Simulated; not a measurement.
# Sn: what the settings do to the optical spectrum

How far do the settings move the optical read-outs of Sn? The cell comes from an older database entry, whose edges can differ from later determinations, mostly by under a per cent.

Main program and level: unnamed code; DFT, PBE, plane-wave PAW, default files, scalar-relativistic, independent-particle optical response without local fields.

This is a report of a sequence of runs, with most program output left out.

The database entry behind the starting cell differs from later determinations by our own check (about 0.15 % long, nanocrystals), so it need not match the best structure at ambient conditions.

### Step 1. The structure

It takes space group I4_1/amd (No. 141, tetragonal). The conventional cell has a = 5.839 Å, b = 5.839 Å, c = 3.188 Å, α = 90.00°, β = 90.00°, γ = 90.00°. Nearest to Sn lie 6 Sn at 3.03 to 3.19 Å.

### Step 2. Spectrum

With the density converged, the vertical transitions are summed over the zone.

input.yaml

```yaml
crystal:
  lattice:
    - [-2.919644075, 2.919644075, 1.5938]
    - [2.919644075, -2.919644075, 1.5938]
    - [2.919644075, 2.919644075, -1.5938]
  atoms:
    - { symbol: Sn, position: [0.75, 0.25, 0.5] }
    - { symbol: Sn, position: [0.0, 0.0, 0.0] }
kpoints:
  mp_grid: { grid: [10, 10, 10] }
scf:
  occupations: { method: fermi_dirac, width: 0.05 }
hamiltonian:
  xc: pbe
  pseudopotentials: { kind: paw }
output:
  optics:
    e_range: [0, 20]
    de: 0.05
    sigma: 0.15
    drude_damping: 0.03
    nscf_kmesh: { grid: [12, 12, 12] }
    bands: { spectra_wanted_up_to: 20 }
```

The run is started by

```sh
dft run input.yaml --threads 4 --pin off --max-ram 8192MiB --backend cpu --events-out ev --progress --plain --runs-dir out
```

The job ended after 29 s (4 threads of Intel Xeon Platinum 8488C (Sapphire Rapids), shared host; peak memory 1.6 GiB).

Numbers from this step:

- main peak of the optical conductivity above 1 eV, first axis: 1.137 eV
- centre of weight of the strongest loss peak in the window: 13.39 eV
- Drude plasma energy, first axis: 9.341 eV
- bands summed: 46
- spectra valid up to: 29.43 eV
- program's estimate of the k-sum error in Im epsilon: 0.39 %
- electrons in the f-sum: 20.90

The Im ε has structure finer than the step of the table below, so its rows give means over 0.5 eV, whole bins alone (the curve runs from 0.3 to 20 eV). Peaks (eV: height): E ∥ x or y 1.10: 87.8; E ∥ z 1.00: 82.4.

Im ε against photon energy; means over each step:

| photon energy (eV) | E ∥ x or y | E ∥ z |
| --- | --- | --- |
| 1.0 | 73.7 | 69.2 |
| 1.5 | 42.6 | 49.8 |
| 2.0 | 15.5 | 27.7 |
| 2.5 | 6.41 | 13.2 |
| 3.0 | 4.34 | 11.0 |
| 3.5 | 7.32 | 12.0 |
| 4.0 | 5.70 | 5.86 |
| 4.5 | 5.36 | 3.90 |
| 5.0 | 4.42 | 2.69 |
| 5.5 | 2.90 | 1.93 |
| 6.0 | 1.96 | 1.37 |
| 6.5 | 1.41 | 1.01 |
| 7.0 | 1.06 | 0.807 |
| 7.5 | 0.852 | 0.690 |
| 8.0 | 0.724 | 0.610 |
| 8.5 | 0.661 | 0.558 |
| 9.0 | 0.602 | 0.503 |
| 9.5 | 0.533 | 0.465 |
| 10.0 | 0.464 | 0.419 |
| 10.5 | 0.384 | 0.383 |
| 11.0 | 0.302 | 0.354 |
| 11.5 | 0.258 | 0.319 |
| 12.0 | 0.226 | 0.283 |
| 12.5 | 0.198 | 0.241 |
| 13.0 | 0.185 | 0.206 |
| 13.5 | 0.162 | 0.172 |
| 14.0 | 0.147 | 0.141 |
| 14.5 | 0.122 | 0.117 |
| 15.0 | 0.101 | 0.0972 |
| 15.5 | 0.0864 | 0.0840 |
| 16.0 | 0.0762 | 0.0727 |
| 16.5 | 0.0720 | 0.0653 |
| 17.0 | 0.0733 | 0.0597 |
| 17.5 | 0.0606 | 0.0549 |
| 18.0 | 0.0554 | 0.0511 |
| 18.5 | 0.0569 | 0.0508 |
| 19.0 | 0.0486 | 0.0495 |
| 19.5 | 0.0475 | 0.0501 |

### Step 3. Functional LDA

The cell stays as it is, so only the potential changes with the functional.

This step: DFT, LDA, plane-wave PAW, default files, scalar-relativistic, independent-particle optical response without local fields.

input.yaml, as its differences from that of step 2:

```diff
@@ -13,3 +13,3 @@
 hamiltonian:
-  xc: pbe
+  xc: lda
   pseudopotentials: { kind: paw }
```

It took 29 s on 4 threads; peak memory 1.6 GiB.

Numbers from this step:

```
main peak of the optical conductivity above 1 eV, first axis : 1.090 eV
Drude plasma energy, first axis                              : 9.361 eV
spectra valid up to                                          : 29.48 eV
program's estimate of the k-sum error in Im epsilon          : 0.4 %
electrons in the f-sum                                       : 21.09
```

The Im ε, E ∥ x or y has structure finer than the step of the table below, so its rows give means over 0.5 eV, whole bins alone (the curve runs from 0.3 to 20 eV). Peaks (eV: height): base run 1.10: 87.8; functional LDA 1.05: 91.3.

The runs together, line E ∥ x or y. Im ε, E ∥ x or y against photon energy; means over each step:

| photon energy (eV) | base run | functional LDA |
| --- | --- | --- |
| 1.0 | 73.7 | 76.8 |
| 1.5 | 42.6 | 39.4 |
| 2.0 | 15.5 | 14.3 |
| 2.5 | 6.41 | 5.98 |
| 3.0 | 4.34 | 3.77 |
| 3.5 | 7.32 | 6.74 |
| 4.0 | 5.70 | 5.80 |
| 4.5 | 5.36 | 4.99 |
| 5.0 | 4.42 | 4.72 |
| 5.5 | 2.90 | 3.14 |
| 6.0 | 1.96 | 2.07 |
| 6.5 | 1.41 | 1.47 |
| 7.0 | 1.06 | 1.08 |
| 7.5 | 0.852 | 0.881 |
| 8.0 | 0.724 | 0.754 |
| 8.5 | 0.661 | 0.696 |
| 9.0 | 0.602 | 0.637 |
| 9.5 | 0.533 | 0.566 |
| 10.0 | 0.464 | 0.498 |
| 10.5 | 0.384 | 0.414 |
| 11.0 | 0.302 | 0.327 |
| 11.5 | 0.258 | 0.274 |
| 12.0 | 0.226 | 0.241 |
| 12.5 | 0.198 | 0.210 |
| 13.0 | 0.185 | 0.196 |
| 13.5 | 0.162 | 0.173 |
| 14.0 | 0.147 | 0.156 |
| 14.5 | 0.122 | 0.131 |
| 15.0 | 0.101 | 0.108 |
| 15.5 | 0.0864 | 0.0925 |
| 16.0 | 0.0762 | 0.0810 |
| 16.5 | 0.0720 | 0.0759 |
| 17.0 | 0.0733 | 0.0767 |
| 17.5 | 0.0606 | 0.0630 |
| 18.0 | 0.0554 | 0.0582 |
| 18.5 | 0.0569 | 0.0600 |
| 19.0 | 0.0486 | 0.0510 |
| 19.5 | 0.0475 | 0.0496 |

The conductivity's main peak above 1 eV goes from 1.14 to 1.09 eV, the Drude plasma energy along the first axis goes from 9.34 to 9.36 eV and the centre of weight of the strongest loss peak stays at 13.4 eV, at about the same cost.

### Step 4. Functional r2SCAN

The geometry of step 2 again, with the functional and the cutoff changed.

One rung up from the GGA: a meta-GGA.

This step: DFT, r2SCAN, plane-wave PAW, default files, scalar-relativistic, independent-particle optical response without local fields.

input.yaml, as its differences from that of step 3:

```diff
@@ -13,3 +13,3 @@
 hamiltonian:
-  xc: lda
+  xc: r2scan
   pseudopotentials: { kind: paw }
```

Total energies of two functionals don't compare. The cutoff isn't typed and follows the default for these files.

It took 45 s on 4 threads; peak memory 2 GiB.

This step gave:

| Item | Value |
| --- | --- |
| main peak of the optical conductivity above 1 eV, first axis | 1.387 eV |
| centre of weight of the strongest loss peak in the window | 13.84 eV |
| Drude plasma energy, first axis | 9.338 eV |
| spectra valid up to | 31.08 eV |
| program's estimate of the k-sum error in Im epsilon | 0.33 % |
| electrons in the f-sum | 22.14 |

The Im ε, E ∥ x or y has structure finer than the step of the table below, so its rows give means over 0.5 eV, whole bins alone (the curve runs from 0.3 to 20 eV). Peaks (eV: height): base run 1.10: 87.8; functional r2SCAN 1.35: 68.9.

The runs together, line E ∥ x or y. Im ε, E ∥ x or y against photon energy; means over each step:

| photon energy (eV) | base run | functional r2SCAN |
| --- | --- | --- |
| 1.0 | 73.7 | 43.6 |
| 1.5 | 42.6 | 54.4 |
| 2.0 | 15.5 | 24.9 |
| 2.5 | 6.41 | 10.2 |
| 3.0 | 4.34 | 5.12 |
| 3.5 | 7.32 | 4.98 |
| 4.0 | 5.70 | 6.27 |
| 4.5 | 5.36 | 4.93 |
| 5.0 | 4.42 | 4.78 |
| 5.5 | 2.90 | 3.82 |
| 6.0 | 1.96 | 2.66 |
| 6.5 | 1.41 | 1.84 |
| 7.0 | 1.06 | 1.36 |
| 7.5 | 0.852 | 1.04 |
| 8.0 | 0.724 | 0.849 |
| 8.5 | 0.661 | 0.725 |
| 9.0 | 0.602 | 0.670 |
| 9.5 | 0.533 | 0.618 |
| 10.0 | 0.464 | 0.556 |
| 10.5 | 0.384 | 0.471 |
| 11.0 | 0.302 | 0.404 |
| 11.5 | 0.258 | 0.325 |
| 12.0 | 0.226 | 0.270 |
| 12.5 | 0.198 | 0.240 |
| 13.0 | 0.185 | 0.209 |
| 13.5 | 0.162 | 0.189 |
| 14.0 | 0.147 | 0.175 |
| 14.5 | 0.122 | 0.153 |
| 15.0 | 0.101 | 0.139 |
| 15.5 | 0.0864 | 0.117 |
| 16.0 | 0.0762 | 0.0977 |
| 16.5 | 0.0720 | 0.0837 |
| 17.0 | 0.0733 | 0.0756 |
| 17.5 | 0.0606 | 0.0734 |
| 18.0 | 0.0554 | 0.0730 |
| 18.5 | 0.0569 | 0.0584 |
| 19.0 | 0.0486 | 0.0569 |
| 19.5 | 0.0475 | 0.0573 |

The conductivity's main peak above 1 eV goes from 1.14 to 1.39 eV, the Drude plasma energy along the first axis stays at 9.34 eV and the centre of weight of the strongest loss peak goes from 13.4 to 13.8 eV, at 1.5 times the base run's time.

### Step 5. Spin-orbit coupling

Spin-orbit coupling splits p, d and f bands, most on heavy atoms, and doubles the states to solve for.

This step: DFT, PBE, plane-wave PAW, default files, with spin-orbit coupling, independent-particle optical response without local fields.

input.yaml, as its differences from that of step 4:

```diff
@@ -13,4 +13,7 @@
 hamiltonian:
-  xc: r2scan
-  pseudopotentials: { kind: paw }
+  xc: pbe
+  pseudopotentials: { kind: paw_fr }
+magnetization:
+  noncollinear: true
+  spin_orbit: true
 output:
```

The job ended after 6.9 min (4 threads; peak memory 3.8 GiB; 27 min of CPU time).

Numbers from this step:

- main peak of the optical conductivity above 1 eV, first axis: 1.186 eV
- centre of weight of the strongest loss peak in the window: 13.39 eV
- Drude plasma energy, first axis: 9.150 eV
- bands summed: 91
- spectra valid up to: 29.43 eV
- program's estimate of the k-sum error in Im epsilon: 0.21 %
- electrons in the f-sum: 20.60

The Im ε, E ∥ x or y has structure finer than the step of the table below, so its rows give means over 0.5 eV, whole bins alone (the curve runs from 0.3 to 20 eV). Peaks (eV: height): base run 1.10: 87.8; spin-orbit coupling 1.10: 83.6.

The runs together, line E ∥ x or y. Table of Im ε, E ∥ x or y by photon energy; means over each step:

| photon energy (eV) | base run | spin-orbit coupling |
| --- | --- | --- |
| 1.0 | 73.7 | 70.0 |
| 1.5 | 42.6 | 45.6 |
| 2.0 | 15.5 | 17.2 |
| 2.5 | 6.41 | 7.09 |
| 3.0 | 4.34 | 4.86 |
| 3.5 | 7.32 | 6.91 |
| 4.0 | 5.70 | 5.67 |
| 4.5 | 5.36 | 5.78 |
| 5.0 | 4.42 | 4.03 |
| 5.5 | 2.90 | 3.03 |
| 6.0 | 1.96 | 2.03 |
| 6.5 | 1.41 | 1.45 |
| 7.0 | 1.06 | 1.09 |
| 7.5 | 0.852 | 0.876 |
| 8.0 | 0.724 | 0.742 |
| 8.5 | 0.661 | 0.674 |
| 9.0 | 0.602 | 0.616 |
| 9.5 | 0.533 | 0.543 |
| 10.0 | 0.464 | 0.470 |
| 10.5 | 0.384 | 0.392 |
| 11.0 | 0.302 | 0.309 |
| 11.5 | 0.258 | 0.263 |
| 12.0 | 0.226 | 0.231 |
| 12.5 | 0.198 | 0.202 |
| 13.0 | 0.185 | 0.187 |
| 13.5 | 0.162 | 0.166 |
| 14.0 | 0.147 | 0.149 |
| 14.5 | 0.122 | 0.126 |
| 15.0 | 0.101 | 0.104 |
| 15.5 | 0.0864 | 0.0890 |
| 16.0 | 0.0762 | 0.0784 |
| 16.5 | 0.0720 | 0.0739 |
| 17.0 | 0.0733 | 0.0739 |
| 17.5 | 0.0606 | 0.0634 |
| 18.0 | 0.0554 | 0.0572 |
| 18.5 | 0.0569 | 0.0583 |
| 19.0 | 0.0486 | 0.0501 |
| 19.5 | 0.0475 | 0.0492 |

The conductivity's main peak above 1 eV goes from 1.14 to 1.19 eV, the Drude plasma energy along the first axis goes from 9.34 to 9.15 eV and the centre of weight of the strongest loss peak stays at 13.4 eV, at 14 times the base run's time.

### Step 6. The ladder

Times are for 4 threads of Intel Xeon Platinum 8488C (Sapphire Rapids), shared host. The series side by side:

| no. | run | main peak of the optical conductivity above 1 eV, first axis (eV) | Drude plasma energy, first axis (eV) | centre of weight of the strongest loss peak in the window (eV) | time | memory (GiB) |
| --- | --- | --- | --- | --- | --- | --- |
| 1 | spectrum | 1.137 | 9.341 | 13.39 | 29 s | 1.6 |
| 2 | functional LDA | 1.090 | 9.361 | 13.39 | 29 s | 1.6 |
| 3 | functional r2SCAN | 1.387 | 9.338 | 13.84 | 45 s | 2.0 |
| 4 | spin-orbit coupling | 1.186 | 9.150 | 13.39 | 6.9 min | 3.8 |

### Step 7. Outcome

| Property | Result |
| --- | --- |
| main peak of the optical conductivity above 1 eV, first axis | 1.14 eV |
| Drude plasma energy, first axis | 9.34 eV |
| centre of weight of the strongest loss peak in the window, first axis | 13.4 eV |

The Drude plasma energy along the first axis moves most in “spin-orbit coupling” (-2 %). It changes by under 1 % in “functional LDA” and “functional r2SCAN”. Along x the bare Drude plasma energy is 9.3 eV; Re ε first rises through zero at 13.32 eV, higher, since interband strength adds to the carriers'. In the base run ε includes the program's bounded estimate of what the bands above those summed add. The carriers' damping of 0.03 eV is typed, not computed; at 0.8 eV the carriers give 10 % of Im ε along the first axis; the rest comes from the sum over bands, which at low energy also holds close bands and the noise of the mesh. Spin-orbit coupling is left out of the base run although heavy atoms are present. The Fermi-Dirac width of 0.05 eV acts as an electron temperature of 580 K in the carriers' term.

[Logs are printed without paths, hosts, clocks, repeated set-up lines and the standing remarks that a program may print on its own settings, such as how far it seeks lower states.]

[Hosts, paths, dates, database ids (printed as entryN), source tags and the programs' standing remarks are cut or masked in the printed files.]
